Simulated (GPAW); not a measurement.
# Mg2Ge (Fm-3m): G0W0 on several meshes in GPAW

Aim: the GW shift of Mg2Ge (Fm-3m) against the k mesh.

Program: GPAW 26.7.0. Level of theory: LDA and many-body steps on it, plane waves. Results are calculated unless marked as measured.

The database entry behind the starting cell differs from later determinations by our own check (0.1 to 0.3 % short, probably kX units), so it need not match the best structure at ambient conditions.

### Step 1. The structure

The structure is cubic, space group Fm-3m (No. 225). Conventional cell: a = 6.378 Å, b = 6.378 Å, c = 6.378 Å, α = 90.00°, β = 90.00°, γ = 90.00°. Nearest to Mg lie 4 Ge at 2.76 Å. Ge has 8 Mg at 2.76 Å nearest. Farther neighbours are not listed.

Coordinates:

```cif
data_structure
_symmetry_space_group_name_H-M 'Fm-3m'
_symmetry_Int_Tables_number 225
_cell_length_a 6.3780
_cell_length_b 6.3780
_cell_length_c 6.3780
_cell_angle_alpha 90.000
_cell_angle_beta 90.000
_cell_angle_gamma 90.000
_cell_volume 259.45
loop_
_atom_site_label
_atom_site_type_symbol
_atom_site_symmetry_multiplicity
_atom_site_Wyckoff_symbol
_atom_site_fract_x
_atom_site_fract_y
_atom_site_fract_z
_atom_site_occupancy
Mg1 Mg 8 c 0.25000 0.75000 0.75000 1
Ge1 Ge 4 a 0.00000 0.00000 0.00000 1
```

The cell and positions come from the Crystallography Open Database and are kept as given unless a step says otherwise.

### Step 2. Empty states on the mesh, 4×4×4 mesh, 775 bands

This step: GPAW 26.7.0; DFT, LDA, plane waves, PAW.

The sums over transitions need many empty states on a uniform mesh; this step solves for them.

run.py reads:

```python
import json
import numpy as np
from gpaw.mpi import world
from gpaw import GPAW

calc = GPAW('gs.gpw').fixed_density(kpts={'size': (4, 4, 4), 'gamma': True},
    parallel={'domain': 1, 'band': 1},
    txt='nscf.txt')
calc.diagonalize_full_hamiltonian(nbands=775)
calc.write('full.gpw', mode='all')
res = {}
kpts = calc.get_ibz_k_points()
res['kpts'] = kpts
res['eigenvalues'] = [calc.get_eigenvalues(kpt=k) for k in range(len(kpts))]
res['n_electrons'] = calc.get_number_of_electrons()

if world.rank == 0:
    with open('result.json', 'w') as f:
        json.dump(res, f, default=lambda x: x.tolist())
```

Started as:

```bash
> mpirun -n 4 gpaw python run.py
```

Numbers of over 12 decimals in the logs are rounded to 6 here.

Log:

```text
Diagonalizing LCAO Hamiltonian
Converting LCAO to pw mode
convergence criteria:
- Maximum integral of absolute [eigenst]ate change: 4e-08 eV^2 / valence electron
maximum number of iterations: 100

SCF iterations
|iter     |     time |      energy | eigst |  dens |
|iter:   1|  |             | +0.42 |       |
|iter:   2|  |             | -1.84 |       |
|iter:   3|  |             | -3.34 |       |
|iter:   4|  |             | -5.00 |       |
|iter:   5|  |             | -6.32 |       |
|iter:   6|  |             | -7.69c|       |
SCF steps: 6
  __  _  _
 | _ |_)|_||  |
 |__||  | ||/\| - 26.7.0

Input parameters:
  mode=PW(ecut=450.000000),
  convergence={'density': 1e-06, 'bands': -3},
  gpts=array([24, 24, 24]),
  kpts=MonkhorstPack(size=(4, 4, 4), gamma=True),
  maxiter=100,
  nbands=19,
  occupations=Occupations(name='fermi-dirac', width=0.001, fixmagmom=False),
  parallel={'domain': 1, 'band': 1},
  xc=XC(name='LDA')
Matrix size: 1411x1411
# Writing to full.gpw (mode='all')
  [... matrices ...]

timing:  # [seconds]
  Total: 5.264  # ━━━━━━━━━━━━━━━━━━━━━━━━━━━━━━━━━━━━━━━━━━━━━━━━━━━━━━━━━━━
```

Wall time 9.7 s (4 MPI ranks of Intel Xeon Platinum 8559C (Emerald Rapids), shared host); peak memory 1.4 GiB; 38 s of CPU time.

This step gave:

```yaml
gap: 0.1141 eV
k_of_the_valence_top: 0, 0, 0
k_of_the_conduction_bottom: 0.5, 0.5, 0
least_direct_gap: 0.9275 eV
k_points_computed: 8
lowest_point_of_the_top_converged_band_above_the_valence_top: 287.0921 eV
```

On this mesh the gap is 0.114 eV.

### Step 3. 4×4×4

G0W0 replaces the xc potential by the self-energy, built once from these orbitals. Only a window of levels is corrected, while the sums run over the empty bands that the input names.

This step: G0W0 on LDA, plane waves, PAW.

run.py reads:

```python
import json
import numpy as np
from gpaw.mpi import world
from gpaw.response.g0w0 import G0W0

gw = G0W0('full.gpw',
    filename='gw',
    kpts=[0, 5],
    bands=(10, 14),
    ecut=90,
    nbands=125,
    integrate_gamma='WS',
    ppa=True)
gw.calculate()
res = {mode: {k: v for k, v in r.items() if k != 'sigma_eskwn'}
       for mode, r in gw.all_results.items()}

if world.rank == 0:
    with open('result.json', 'w') as f:
        json.dump(res, f, default=lambda x: x.tolist())
```

Started as:

```bash
> mpirun -n 4 gpaw python run.py
```

Log:

```text
Using integrator: PointIntegrator
FrequencyGridDescriptor(from 0.000+0.000j to 0.000+27.211j eV, 2 points)
Nonperiodic BCs:  [False False False]
Using integrator: PointIntegrator
FrequencyGridDescriptor(from 0.000+0.000j to 0.000+27.211j eV, 2 points)
Nonperiodic BCs:  [False False False]
  ___  _ _ _
 |   || | | |
 | | || | | |
 |__ ||_____|
 |___|

BZ k-points: Symmetries present (total): 48

  [... matrices ...]
64 k-points: 4 x 4 x 4 Monkhorst-Pack grid + [1/8,1/8,1/8]
8 k-points in the irreducible part of the Brillouin zone
       k-points in crystal coordinates                weights
   0:     0.00000000    0.00000000    0.00000000          1/64
   1:     0.25000000    0.25000000    0.00000000          6/64
   2:     0.25000000    0.25000000    0.25000000          8/64
   3:     0.50000000    0.25000000   -0.25000000          6/64
   4:     0.50000000    0.25000000    0.25000000         12/64
   5:     0.50000000    0.50000000    0.00000000          3/64
   6:     0.50000000    0.50000000    0.25000000         24/64
   7:     0.50000000    0.50000000    0.50000000          4/64

Distributing spins, k-points and bands (1 x 2 x 4) over 4 processes
Number of blocks: 1

Quasi particle states:
k-points (IBZ indices): [0, 5]
Band range: (10, 14)
  [... matrices ...]
Computational parameters:
Plane wave cut-off: 90 eV
Number of bands: 125
Coulomb cutoff: None
Broadening: 0.1 eV

fxc modes: GW
Kernel: RPA
Using Godby-Needs plasmon-pole approximation:
  Fitting energy: i*E0, E0 = 1.000 Hartree
Summing all q:

Calculating screened Coulomb potential
No Coulomb truncation
FrequencyGridDescriptor(from 0.000+0.000j to 0.000+27.211j eV, 2 points)
Removing empty qpoint cache files...

Calculating chi0 body with:
    Ground state adapter containing:
    Number of spins: 1
    Number of kpoints: 64
    Number of irreducible kpoints: 8
    Number of completely occupied states: 12
    Number of partially occupied states: 12
    Occupied states memory: 2.53125 M / cpu

    Linear response parametrization:
    q_c: [0.0, 0.0, 0.0]
    Number of frequency points: 2
    Planewave cutoff: 90.0
    Number of bands: 125
    Number of planewaves: 137
    Broadening (eta): 1e-06
    comm.size: 4
    kncomm.size: 4
    blockcomm.size: 1

    Memory estimate of potentially large arrays:
        chi0_wGG: 0.572784 M / cpu
Integrating chi0 body.

Symmetries of q_c:
    Direct symmetries (Uq -> q): 48
    Indirect symmetries (TUq -> q): 0
In total 48 allowed symmetries.

  [... matrices ...]
8 groups of equivalent kpoints. 87.5% reduction.

Integral kind: response function
Integrating chi0 head and wings.

Symmetries of q_c:
    Direct symmetries (Uq -> q): 48
    Indirect symmetries (TUq -> q): 0
In total 48 allowed symmetries.

  [... matrices ...]
8 groups of equivalent kpoints. 87.5% reduction.

Integral kind: response function wings

Calculating chi0 body with:
    Ground state adapter containing:
    Number of spins: 1
    Number of kpoints: 64
    Number of irreducible kpoints: 8
    Number of completely occupied states: 12
    Number of partially occupied states: 12
    Occupied states memory: 2.53125 M / cpu

    Linear response parametrization:
[... the further q-points ...]

Results:
f:      Occupation numbers
eps:     KS-eigenvalues [eV]
vxc:     KS vxc [eV]
exx:     Exact exchange [eV]
sigma:   Self-energies [eV]
dsigma:  Self-energy derivatives
Z:       Renormalization factors
qp:      QP-energies [eV]

k-point 0 (0): (0.000, 0.000, 0.000)                GW
band       f     eps     vxc     exx   sigma  dsigma       Z      qp
                                                                   GW
  10   1.000   4.334 -12.118 -13.069   0.719  -0.297   0.771   4.154
  11   1.000   4.334 -12.118 -13.069   0.719  -0.297   0.771   4.154
  12   0.000   5.261 -12.528  -8.254  -3.514  -0.284   0.779   5.854
  13   0.000   7.115 -10.413  -6.189  -3.988  -0.299   0.770   7.296

k-point 1 (5): (0.500, 0.500, 0.000)                GW
band       f     eps     vxc     exx   sigma  dsigma       Z      qp
                                                                   GW
  10   1.000   2.319 -11.236 -13.103   1.428  -0.324   0.755   1.988
  11   1.000   2.319 -11.236 -13.103   1.428  -0.324   0.755   1.988
  12   0.000   4.448  -8.559  -5.051  -3.434  -0.276   0.783   4.505
  13   0.000   4.790 -10.361  -6.619  -3.467  -0.288   0.776   5.004
```

Wall time 32 s (4 MPI ranks); peak memory 1.3 GiB.

Numbers from this step:

```
G0W0 gap on the points computed              : 0.3510 eV
least direct G0W0 gap on the computed points : 1.699 eV
Z at the valence top                         : 0.7710
Z at the conduction bottom                   : 0.7835
starting gap on the mesh                     : 0.1141 eV
k of the valence top                         : 0, 0, 0
k of the conduction bottom                   : 0.5, 0.5, 0
```

The gap on the mesh goes from 0.11 eV to 0.35 eV, a correction of +0.24 eV.

### Step 4. Empty states on the mesh, 6×6×6 mesh, 135 bands

This step: DFT, LDA, plane waves, PAW.

run.py reads:

```python
import json
import numpy as np
from gpaw.mpi import world
from gpaw import GPAW

calc = GPAW('gs.gpw').fixed_density(kpts={'size': (6, 6, 6), 'gamma': True},
    parallel={'domain': 1, 'band': 1},
    txt='nscf.txt')
calc.diagonalize_full_hamiltonian(nbands=135)
calc.write('full.gpw', mode='all')
res = {}
kpts = calc.get_ibz_k_points()
res['kpts'] = kpts
res['eigenvalues'] = [calc.get_eigenvalues(kpt=k) for k in range(len(kpts))]
res['n_electrons'] = calc.get_number_of_electrons()

if world.rank == 0:
    with open('result.json', 'w') as f:
        json.dump(res, f, default=lambda x: x.tolist())
```

Started as:

```bash
> mpirun -n 4 gpaw python run.py
```

Log:

```text
Diagonalizing LCAO Hamiltonian
Converting LCAO to pw mode
convergence criteria:
- Maximum integral of absolute [eigenst]ate change: 4e-08 eV^2 / valence electron
maximum number of iterations: 100

SCF iterations
|iter     |     time |      energy | eigst |  dens |
|iter:   1|  |             | +0.45 |       |
|iter:   2|  |             | -1.44 |       |
|iter:   3|  |             | -2.65 |       |
|iter:   4|  |             | -4.01 |       |
|iter:   5|  |             | -5.13 |       |
|iter:   6|  |             | -6.38 |       |
|iter:   7|  |             | -7.31 |       |
|iter:   8|  |             | -8.11c|       |
SCF steps: 8
  __  _  _
 | _ |_)|_||  |
 |__||  | ||/\| - 26.7.0

Input parameters:
  mode=PW(ecut=450.000000),
  convergence={'density': 1e-06, 'bands': -3},
  gpts=array([24, 24, 24]),
  kpts=MonkhorstPack(size=(6, 6, 6), gamma=True),
  maxiter=100,
  nbands=19,
  occupations=Occupations(name='fermi-dirac', width=0.001, fixmagmom=False),
  parallel={'domain': 1, 'band': 1},
  xc=XC(name='LDA')
Matrix size: 1411x1411
# Writing to full.gpw (mode='all')
  [... matrices ...]

timing:  # [seconds]
  Total: 6.951  # ━━━━━━━━━━━━━━━━━━━━━━━━━━━━━━━━━━━━━━━━━━━━━━━━━━━━━━━━━━━
```

The job ended after 12 s (4 MPI ranks; peak memory 1.4 GiB).

Numbers from this step:

* gap: 0.1141 eV
* k of the valence top: 0, 0, 0
* k of the conduction bottom: 0.5, 0.5, 0
* least direct gap: 0.9275 eV
* k points computed: 16
* lowest point of the top converged band, above the valence top: 78.2253 eV

On this mesh the gap is 0.114 eV.

### Step 5. 6×6×6

This step: G0W0 on LDA, plane waves, PAW.

run.py reads:

```python
import json
import numpy as np
from gpaw.mpi import world
from gpaw.response.g0w0 import G0W0

gw = G0W0('full.gpw',
    filename='gw',
    kpts=[0, 12],
    bands=(10, 14),
    ecut=90,
    nbands=125,
    integrate_gamma='WS',
    ppa=True)
gw.calculate()
res = {mode: {k: v for k, v in r.items() if k != 'sigma_eskwn'}
       for mode, r in gw.all_results.items()}

if world.rank == 0:
    with open('result.json', 'w') as f:
        json.dump(res, f, default=lambda x: x.tolist())
```

Started as:

```bash
> mpirun -n 4 gpaw python run.py
```

Log:

```text
Using integrator: PointIntegrator
FrequencyGridDescriptor(from 0.000+0.000j to 0.000+27.211j eV, 2 points)
Nonperiodic BCs:  [False False False]
Using integrator: PointIntegrator
FrequencyGridDescriptor(from 0.000+0.000j to 0.000+27.211j eV, 2 points)
Nonperiodic BCs:  [False False False]
  ___  _ _ _
 |   || | | |
 | | || | | |
 |__ ||_____|
 |___|

BZ k-points: Symmetries present (total): 48

  [... matrices ...]
216 k-points: 6 x 6 x 6 Monkhorst-Pack grid + [1/12,1/12,1/12]
16 k-points in the irreducible part of the Brillouin zone
       k-points in crystal coordinates                weights
   0:     0.00000000    0.00000000    0.00000000          1/216
   1:     0.16666667    0.16666667    0.00000000          6/216
   2:     0.16666667    0.16666667    0.16666667          8/216
[...]
9:     0.50000000    0.33333333   -0.16666667         12/216
          ...
  15:     0.50000000    0.50000000    0.50000000          4/216

Distributing spins, k-points and bands (1 x 2 x 4) over 4 processes
Number of blocks: 1

Quasi particle states:
k-points (IBZ indices): [0, 12]
Band range: (10, 14)
  [... matrices ...]
Computational parameters:
Plane wave cut-off: 90 eV
Number of bands: 125
Coulomb cutoff: None
Broadening: 0.1 eV

fxc modes: GW
Kernel: RPA
Using Godby-Needs plasmon-pole approximation:
  Fitting energy: i*E0, E0 = 1.000 Hartree
Summing all q:

Calculating screened Coulomb potential
No Coulomb truncation
FrequencyGridDescriptor(from 0.000+0.000j to 0.000+27.211j eV, 2 points)
Removing empty qpoint cache files...

Calculating chi0 body with:
    Ground state adapter containing:
    Number of spins: 1
    Number of kpoints: 216
    Number of irreducible kpoints: 16
    Number of completely occupied states: 12
[...]
Number of frequency points: 2
    Planewave cutoff: 90.0
    Number of bands: 125
    Number of planewaves: 137
    Broadening (eta): 1e-06
    comm.size: 4
    kncomm.size: 4
    blockcomm.size: 1

    Memory estimate of potentially large arrays:
        chi0_wGG: 0.572784 M / cpu
Integrating chi0 body.

Symmetries of q_c:
    Direct symmetries (Uq -> q): 48
    Indirect symmetries (TUq -> q): 0
In total 48 allowed symmetries.

  [... matrices ...]
16 groups of equivalent kpoints. 92.592593% reduction.

Integral kind: response function
Integrating chi0 head and wings.

Symmetries of q_c:
    Direct symmetries (Uq -> q): 48
    Indirect symmetries (TUq -> q): 0
In total 48 allowed symmetries.

  [... matrices ...]
16 groups of equivalent kpoints. 92.592593% reduction.

Integral kind: response function wings

Calculating chi0 body with:
    Ground state adapter containing:
    Number of spins: 1
    Number of kpoints: 216
    Number of irreducible kpoints: 16
    Number of completely occupied states: 12
    Number of partially occupied states: 12
[... the further q-points ...]

Results:
f:      Occupation numbers
eps:     KS-eigenvalues [eV]
vxc:     KS vxc [eV]
exx:     Exact exchange [eV]
sigma:   Self-energies [eV]
dsigma:  Self-energy derivatives
Z:       Renormalization factors
qp:      QP-energies [eV]

k-point 0 (0): (0.000, 0.000, 0.000)                GW
band       f     eps     vxc     exx   sigma  dsigma       Z      qp
                                                                   GW
  10   1.000   4.334 -12.118 -12.814   0.515  -0.303   0.767   4.195
  11   1.000   4.334 -12.118 -12.814   0.515  -0.303   0.767   4.195
  12   0.000   5.261 -12.528  -8.559  -3.247  -0.288   0.776   5.823
[...]
k-point 1 (12): (0.500, 0.500, 0.000)                GW
band       f     eps     vxc     exx   sigma  dsigma       Z      qp
                                                                   GW
[...]
12   0.000   4.448  -8.559  -5.214  -3.309  -0.283   0.779   4.475
  13   0.000   4.790 -10.361  -6.783  -3.339  -0.294   0.773   4.976
```

Elapsed: 2.1 min, on 4 MPI ranks; peak memory 1.6 GiB.

This step gave:

| Quantity | Value |
| --- | --- |
| G0W0 gap on the points computed | 0.2806 eV |
| least direct G0W0 gap on the computed points | 1.628 eV |
| Z at the valence top | 0.7673 |
| Z at the conduction bottom | 0.7793 |
| starting gap on the mesh | 0.1141 eV |
| k of the valence top | 0, 0, 0 |
| k of the conduction bottom | 0.5, 0.5, 0 |

Against G0W0 in GPAW (4×4×4 mesh, 125 bands, screening to 90 eV, Godby-Needs plasmon pole), the gap moves by −0.070 eV.

### Step 6. The runs together

Times are wall times on 4 MPI ranks of Intel Xeon Platinum 8559C (Emerald Rapids), shared host, good to a factor of about two.

| run | mesh | bands | screening cutoff (eV) | DFT gap (eV) | gap on the mesh (eV) | direct (eV) | time |
| --- | --- | --- | --- | --- | --- | --- | --- |
| 4×4×4 | 4×4×4 | 125 | 90 | 0.114 | 0.351 | 1.699 | 32 s |
| 6×6×6 | 6×6×6 | 125 | 90 | 0.114 | 0.281 | 1.628 | 2.1 min |

### Step 7. Outcome

| Property | Result |
| --- | --- |
| 4×4×4 | 0.351 eV |
| 6×6×6 | 0.281 eV |
| known limits | not at the basis limit; no spin-orbit coupling; coarse k mesh |

In words: 6×6×6: −0.070 eV against 4×4×4. Bands and cutoff are finite, so the gap is not at the basis limit. The miss can reach some tenths of an eV and take either sign; the mesh is an error of its own. These stock PAW sets were not made for GW; the filled d or f shell of Ge lies in the frozen core, which bears on start and correction. In the G0W0 runs levels were corrected at 2 k points alone, so a gap called «on the mesh» is the least over those, and an edge elsewhere would be missed. The 4×4×4 mesh is coarse for this cell, which bears on the long-range parts of exchange and screening. The many-body steps are scalar-relativistic: spin-orbit coupling is not in them.

[Paths, hosts, dates, memory and timing lines, banners, echoed tables and standing remarks are left out of the program output.]

[Logs are printed without paths, hosts, clocks, repeated set-up lines and the standing remarks that a program may print on its own settings, such as how far it seeks lower states.]

[Runs of the session that timed out or met a known fault of the program may be left out.]

[Hosts, paths, dates, database ids (printed as entryN), source tags and the programs' standing remarks are cut or masked in the printed files.]
